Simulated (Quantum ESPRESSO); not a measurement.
# Angle-resolved view of monolayer T-CdI2, part 4 of 7

Wanted: the bands by layer, the work function or ionisation potential, and valence spectra of monolayer T-CdI2. Spin–orbit coupling is left out of the bands unless a step names it.

Quantum ESPRESSO 7.5; DFT, PBEsol, plane waves, ultrasoft GBRV pseudopotentials, scalar-relativistic.

So far, gap on the k-mesh (eV): step 2 (the crystal that the slab is cut from: self-consistent run) 2.23.

## Step 5: Relaxation

System of this step: CdI2. The cell holds 3 atoms: 2 I and 1 Cd. Its edges and angles: a = 4.289 Å, b = 4.289 Å, c = 18.437 Å, α = 90.0°, β = 90.0°, γ = 120.0°. It derives from CdI2. How the cell was made: sheets cut from a layered crystal; 1 sheet. Regions: L1, 1 atom (1 I); L2, 1 atom (1 Cd); L3, 1 atom (1 I). Vacuum lies along c.

The cut or typed positions aren't at rest, and spectra shift with geometry, so the relaxation comes first. A dispersion term is on.

The input, relax.in:

```
&control
  calculation = 'relax'
  prefix = 'pes'
  outdir = './tmp'
  pseudo_dir = './pp'
  tprnfor = .true.
  nstep = 45
  forc_conv_thr = 0.00117
/
&system
  ibrav = 0
  nat = 3
  ntyp = 2
  ecutwfc = 40.0
  ecutrho = 200.0
  occupations = 'smearing'
  nbnd = 21
  smearing = 'fd'
  degauss = 0.00147
  vdw_corr = 'dft-d3'
  dftd3_version = 4
/
&electrons
  conv_thr = 1.8e-08
  mixing_beta = 0.3
  electron_maxstep = 120
  mixing_mode = 'local-TF'
/
&ions
/
ATOMIC_SPECIES
I 126.9045 i_pbesol_v1.uspp.F.UPF
Cd 112.4140 cd_pbesol_v1.uspp.F.UPF
CELL_PARAMETERS angstrom
 4.288703176 0.000000000 0.000000000
 -2.144351588 3.714125899 0.000000000
 0.000000000 0.000000000 18.436518097
ATOMIC_POSITIONS crystal
I 0.333333333 0.666666667 0.593198674
Cd 0.666666667 0.333333333 0.500088530
I 0.000000000 0.000000000 0.406801326
K_POINTS automatic
6 6 1 0 0 0
```

Run with:

```console
$ OMP_NUM_THREADS=1 mpirun -n 4 pw.x -nk 4 -in relax.in > relax.out
```

The program printed:

```text
[banner, memory and clock lines left out]
Program PWSCF v.7.5 starts

          URL

     Message from routine setup:
     using ibrav=0 with symmetry is DISCOURAGED, use correct ibrav instead

     G-vector sticks info

     bravais-lattice index     =            0
     lattice parameter (alat)  =       8.1045  a.u.
     unit-cell volume          =    1981.7922 (a.u.)^3
     number of atoms/cell      =            3
     number of atomic types    =            2
     number of electrons       =        26.00
     number of Kohn-Sham states=           21
     kinetic-energy cutoff     =      40.0000  Ry
     charge density cutoff     =     200.0000  Ry
     scf convergence threshold =      1.8E-08
     mixing beta               =       0.3000
     number of iterations used =            8  local-TF  mixing
     energy convergence thresh.=      1.0E-04
     force convergence thresh. =      1.2E-03
     Exchange-correlation= SLA  PW   PSX  PSC
                           (   1   4  10   8   0   0   0)
     nstep                     =           45

     celldm(1)=   8.104474  celldm(2)=   0.000000  celldm(3)=   0.000000
     celldm(4)=   0.000000  celldm(5)=   0.000000  celldm(6)=   0.000000

     crystal axes: (cart. coord. in units of alat)
               a(1) = (   1.000000   0.000000   0.000000 )
               a(2) = (  -0.500000   0.866025   0.000000 )
               a(3) = (   0.000000   0.000000   4.298856 )

     reciprocal axes: (cart. coord. in units 2 pi/alat)
               b(1) = (  1.000000  0.577350 -0.000000 )
               b(2) = (  0.000000  1.154701  0.000000 )
               b(3) = (  0.000000 -0.000000  0.232620 )

     PseudoPot. # 1 for I  read from file:
     ./pp/i_pbesol_v1.uspp.F.UPF
     Pseudo is Ultrasoft + core correction, Zval =  7.0
     Generated by new atomic code, or converted to UPF format
     Using radial grid of  893 points,  6 beta functions with:
                l(1) =   0
                l(2) =   0
                l(3) =   1
                l(4) =   1
                l(5) =   2
                l(6) =   2
     Q(r) pseudized with  8 coefficients,  rinner =    1.500   1.500   1.500
                                                       1.500   1.500

     PseudoPot. # 2 for Cd read from file:
     ./pp/cd_pbesol_v1.uspp.F.UPF
     Pseudo is Ultrasoft + core correction, Zval = 12.0
     Generated by new atomic code, or converted to UPF format
     Using radial grid of  889 points,  6 beta functions with:
                l(1) =   0
                l(2) =   0
                l(3) =   1
                l(4) =   1
                l(5) =   2
                l(6) =   2
     Q(r) pseudized with  6 coefficients,  rinner =    1.000   1.000   1.000
                                                       1.000   1.000

     atomic species   valence    mass     pseudopotential
     I                 7.00   126.90450     I ( 1.00)
     Cd               12.00   112.41400     Cd( 1.00)

      6 Sym. Ops. (no inversion) found

   Cartesian axes

     site n.     atom                  positions (alat units)
         1        I      tau(   1) = (  -0.0000000   0.5773503   2.5500758  )
         2        Cd     tau(   2) = (   0.5000000   0.2886751   2.1498087  )
         3        I      tau(   3) = (   0.0000000   0.0000000   1.7487804  )

     DFT-D3 Dispersion Correction (3-body terms):
       Reference C6 values for interpolation:

         atom   Coordination number   C6
         Cd         0.000           936.38
         Cd         1.954           526.90
         I          0.000           703.93
         I          0.997           717.00

       Values used:

         atom   Coordination number  R0_AB[au]  C6      C8
         I          3.192            3.532    717.00  65856.01
         Cd         5.480            3.271    526.90  49267.81
         I          3.189            3.532    717.00  65856.01

         Molecular C6 ( Ry / a.u.^6 ) =      5848.14

     number of k points=     7  Fermi-Dirac smearing, width (Ry)=  0.0015
                       cart. coord. in units 2pi/alat
        k(    1) = (   0.0000000   0.0000000   0.0000000), wk =   0.0555556
        k(    2) = (   0.0000000   0.1924501   0.0000000), wk =   0.3333333
        k(    3) = (   0.0000000   0.3849002   0.0000000), wk =   0.3333333
        k(    4) = (   0.0000000  -0.5773503   0.0000000), wk =   0.1666667
        k(    5) = (   0.1666667   0.2886751   0.0000000), wk =   0.3333333
        k(    6) = (   0.1666667   0.4811252   0.0000000), wk =   0.6666667
        k(    7) = (   0.3333333   0.5773503   0.0000000), wk =   0.1111111

     Dense  grid:    94789 G-vectors     FFT dimensions: (  40,  40, 160)

     Smooth grid:    67845 G-vectors     FFT dimensions: (  36,  36, 144)

     Check: negative core charge=   -0.000002

     Initial potential from superposition of free atoms

     starting charge      25.4998, renormalised to      26.0000

     negative rho (up, down):  2.123E-02 0.000E+00
     Starting wfcs are   17 randomized atomic wfcs +    4 random wfcs

     per-process dynamical memory:    74.1 Mb

     Self-consistent Calculation

     iteration #  1     ecut=    40.00 Ry     beta= 0.30
     Davidson diagonalization with overlap
     ethr =  1.00E-02,  avg # of iterations =  8.3

     Threshold (ethr) on eigenvalues was too large:
     Diagonalizing with lowered threshold

     Davidson diagonalization with overlap
     ethr =  1.01E-04,  avg # of iterations =  6.7

     negative rho (up, down):  2.066E-02 0.000E+00

     total energy              =    -244.91013319 Ry
     estimated scf accuracy    <       0.02915857 Ry

     iteration #  2     ecut=    40.00 Ry     beta= 0.30
     Davidson diagonalization with overlap
     ethr =  1.12E-04,  avg # of iterations =  1.0

     negative rho (up, down):  1.997E-02 0.000E+00

     total energy              =    -244.90213320 Ry
     estimated scf accuracy    <       0.01863045 Ry

     iteration #  3     ecut=    40.00 Ry     beta= 0.30
     Davidson diagonalization with overlap
     ethr =  7.17E-05,  avg # of iterations =  2.0

     negative rho (up, down):  2.058E-02 0.000E+00

     total energy              =    -244.90512620 Ry
     estimated scf accuracy    <       0.00059312 Ry

     iteration #  4     ecut=    40.00 Ry     beta= 0.30
     Davidson diagonalization with overlap
     ethr =  2.28E-06,  avg # of iterations =  8.6

     negative rho (up, down):  2.126E-02 0.000E+00

     total energy              =    -244.90509987 Ry
     estimated scf accuracy    <       0.00025343 Ry

     iteration #  5     ecut=    40.00 Ry     beta= 0.30
[...]
estimated scf accuracy    <          2.4E-09 Ry

     iteration #  9     ecut=    40.00 Ry     beta= 0.30
     Davidson diagonalization with overlap
     ethr =  9.30E-12,  avg # of iterations =  2.0

[...]
total energy              =    -244.90610071 Ry
     estimated scf accuracy    <          5.5E-10 Ry

     iteration # 10     ecut=    40.00 Ry     beta= 0.30
     Davidson diagonalization with overlap
     ethr =  2.10E-12,  avg # of iterations =  2.7

[...]
End of self-consistent calculation

[...]
k = 0.0000-0.5774 0.0000 (  8506 PWs)   bands (ev):

[...]
k = 0.1667 0.4811 0.0000 (  8468 PWs)   bands (ev):

[...]
k = 0.3333 0.5774 0.0000 (  8448 PWs)   bands (ev):

[...]
5.0102   5.1382   5.5816   5.6718   5.6735

     the Fermi energy is    -1.7753 ev

!    total energy              =    -244.90610072 Ry
     estimated scf accuracy    <          4.0E-10 Ry
     smearing contrib. (-TS)   =       0.00000000 Ry
     internal energy E=F+TS    =    -244.90610072 Ry

     The total energy is F=E-TS. E is the sum of the following terms:
     one-electron contribution =    -518.36132068 Ry
     hartree contribution      =     269.46433166 Ry
     xc contribution           =    -134.80256492 Ry
     ewald contribution        =     138.83818136 Ry
     DFT-D3 Dispersion         =      -0.04472814 Ry

     convergence has been achieved in  10 iterations

     negative rho (up, down):  2.121E-02 0.000E+00

     Forces acting on atoms (cartesian axes, Ry/au):

     atom    1 type  1   force =     0.00000000    0.00000000   -0.00021851
     atom    2 type  2   force =     0.00000000    0.00000000    0.00013619
     atom    3 type  1   force =     0.00000000    0.00000000    0.00008233

     Total force =     0.000270     Total SCF correction =     0.000047
     SCF correction compared to forces is large: reduce conv_thr to get better values
     Energy error            =      1.5E-04 Ry
     Gradient error          =      2.2E-04 Ry/Bohr

     number of scf cycles    =   6
     number of bfgs steps    =   5

     energy             old  =    -244.9059553800 Ry
     energy             new  =    -244.9061007153 Ry

     CASE: energy            _new < energy            _old

     new trust radius        =       0.0015066066 bohr
     new conv_thr            =       0.0000000002 Ry

ATOMIC_POSITIONS (crystal)
I                0.3333333330        0.6666666670        0.5904220739
Cd               0.6666666670        0.3333333330        0.5000129231
I               -0.0000000000       -0.0000000000        0.4096535330

     XML data file
     NEW-OLD atomic charge density approx. for the potential

     Check: negative core charge=   -0.000002

     negative rho (up, down):  2.121E-02 0.000E+00

     per-process dynamical memory:    79.7 Mb

     Self-consistent Calculation

     iteration #  1     ecut=    40.00 Ry     beta= 0.30
     Davidson diagonalization with overlap
     ethr =  1.00E-06,  avg # of iterations =  2.0

     Threshold (ethr) on eigenvalues was too large:
     Diagonalizing with lowered threshold

     Davidson diagonalization with overlap
     ethr =  1.41E-10,  avg # of iterations =  5.7

     negative rho (up, down):  2.121E-02 0.000E+00

     total energy              =    -244.90610095 Ry
     estimated scf accuracy    <       0.00000003 Ry

     iteration #  2     ecut=    40.00 Ry     beta= 0.30
     Davidson diagonalization with overlap
     ethr =  1.06E-10,  avg # of iterations =  1.0

     negative rho (up, down):  2.121E-02 0.000E+00

     total energy              =    -244.90610095 Ry
     estimated scf accuracy    <       0.00000002 Ry

     iteration #  3     ecut=    40.00 Ry     beta= 0.30
     Davidson diagonalization with overlap
     ethr =  6.80E-11,  avg # of iterations =  2.0

     negative rho (up, down):  2.121E-02 0.000E+00

     total energy              =    -244.90610095 Ry
     estimated scf accuracy    <          7.3E-10 Ry

     iteration #  4     ecut=    40.00 Ry     beta= 0.30
     Davidson diagonalization with overlap
     ethr =  2.81E-12,  avg # of iterations =  2.6

     negative rho (up, down):  2.121E-02 0.000E+00

     total energy              =    -244.90610095 Ry
     estimated scf accuracy    <          3.2E-10 Ry

     iteration #  5     ecut=    40.00 Ry     beta= 0.30
     Davidson diagonalization with overlap
     ethr =  1.24E-12,  avg # of iterations =  2.0

     negative rho (up, down):  2.121E-02 0.000E+00

     End of self-consistent calculation

          k = 0.0000 0.0000 0.0000 (  8441 PWs)   bands (ev):

[...]
3.3192   3.4936   3.4936   4.1749   5.3014

          k = 0.0000 0.1925 0.0000 (  8418 PWs)   bands (ev):

[...]
3.4693   3.6411   3.9223   4.6590   5.0041

          k = 0.0000 0.3849 0.0000 (  8474 PWs)   bands (ev):

[...]
4.1550   4.3382   4.4301   4.8010   5.2473

          k = 0.0000-0.5774 0.0000 (  8506 PWs)   bands (ev):

   -14.0305 -14.0014 -10.0522  -9.9758  -9.8650  -9.8196  -9.7115  -6.4936
    -5.5211  -4.0895  -4.0742  -3.0205  -2.8200  -0.1451   2.4326   3.7233
     3.8212   4.3340   5.5633   5.5722   5.8411

          k = 0.1667 0.2887 0.0000 (  8460 PWs)   bands (ev):

   -14.2914 -13.9996 -10.0467  -9.9509  -9.9051  -9.8673  -9.8555  -6.0418
    -4.5882  -4.3548  -3.4914  -3.1821  -2.9405   0.7331   3.1486   3.2043
     3.7525   4.1333   4.4842   4.7931   5.0229

          k = 0.1667 0.4811 0.0000 (  8468 PWs)   bands (ev):

   -14.0574 -13.9771 -10.0100  -9.9443  -9.8696  -9.8361  -9.7699  -6.3772
    -5.2598  -4.5487  -4.1006  -3.2306  -2.9446   0.3965   3.2039   3.6658
     4.1885   4.3425   5.0198   5.6136   5.8488

          k = 0.3333 0.5774 0.0000 (  8448 PWs)   bands (ev):

   -13.9741 -13.9715  -9.9195  -9.9193  -9.8523  -9.8374  -9.8372  -6.4007
    -4.9924  -4.9911  -4.6286  -3.1511  -3.1504   0.5817   3.6417   3.6426
     5.0116   5.1368   5.5815   5.6713   5.6728

     the Fermi energy is    -1.7759 ev

!    total energy              =    -244.90610095 Ry
     estimated scf accuracy    <          9.7E-11 Ry
     smearing contrib. (-TS)   =       0.00000000 Ry
     internal energy E=F+TS    =    -244.90610095 Ry

     The total energy is F=E-TS. E is the sum of the following terms:
     one-electron contribution =    -518.47218882 Ry
     hartree contribution      =     269.51972339 Ry
     xc contribution           =    -134.80310277 Ry
     ewald contribution        =     138.89420089 Ry
     DFT-D3 Dispersion         =      -0.04473363 Ry

     convergence has been achieved in   5 iterations

     negative rho (up, down):  2.121E-02 0.000E+00

     Forces acting on atoms (cartesian axes, Ry/au):

     atom    1 type  1   force =     0.00000000    0.00000000   -0.00005791
     atom    2 type  2   force =     0.00000000    0.00000000    0.00011572
     atom    3 type  1   force =     0.00000000    0.00000000   -0.00005781

     Total force =     0.000142     Total SCF correction =     0.000055
     SCF correction compared to forces is large: reduce conv_thr to get better values
     Energy error            =      2.3E-07 Ry
     Gradient error          =      1.2E-04 Ry/Bohr

     bfgs converged in   7 scf cycles and   6 bfgs steps
     (criteria: energy <  1.0E-04 Ry, force <  1.2E-03 Ry/Bohr)

     End of BFGS Geometry Optimization

     Final energy             =    -244.9061009482 Ry

     File ./tmp/pes.bfgs deleted, as requested
Begin final coordinates

ATOMIC_POSITIONS (crystal)
I                0.3333333330        0.6666666670        0.5904220739
Cd               0.6666666670        0.3333333330        0.5000129231
I               -0.0000000000       -0.0000000000        0.4096535330
End final coordinates

     XML data file, charge density, pseudopotentials, collected wavefunctions

                                        0.00s GPU  (     499 calls)
```

The job ended after 78 s (4 MPI ranks of Intel Xeon 6975P-C (Granite Rapids), shared host).

Step by step:

```
step  energy less that of the first step (eV)  largest force (eV/Å)
   1                                   0.0000                0.2535
   2                                  -0.0024                0.2294
   3                                  -0.0048                0.2026
   4                                  -0.0079                0.1619
   5                                  -0.0112                0.0991
   6                                  -0.0132                0.0056
   7                                  -0.0132                0.0030
```

The atoms that moved most (Å):

```
atom     dx     dy      dz  length
  I3  0.000  0.000   0.053   0.053
  I1  0.000  0.000  -0.051   0.051
```

The relaxed structure:

```
CELL_PARAMETERS angstrom
4.28870 0.00000 0.00000
-2.14435 3.71412 0.00000
0.00000 0.00000 18.43652
ATOMIC_POSITIONS crystal
I 0.33333 0.66667 0.59042
Cd 0.66667 0.33333 0.50001
I 0.00000 0.00000 0.40965
```

Numbers from this step:

```yaml
free_energy: -3332.1173 eV
fermi_energy: -1.776 eV
gap_on_the_k_mesh: 2.525 eV
```

The relaxation ends 4.4 meV an atom lower, with a largest force of 0.0030 eV/Å.

[end of part 4 of 7]

[Logs are printed without paths, hosts, clocks, repeated set-up lines and the standing remarks that a program may print on its own settings, such as how far it seeks lower states.]

[Hosts, paths, dates, database ids (printed as entryN), source tags and the programs' standing remarks are cut or masked in the printed files.]

[Maps of the electrostatic potential energy from the unnamed code leave out the sawtooth potential of an applied field or a dipole correction, so their vacuum need not be flat; work functions include it.]
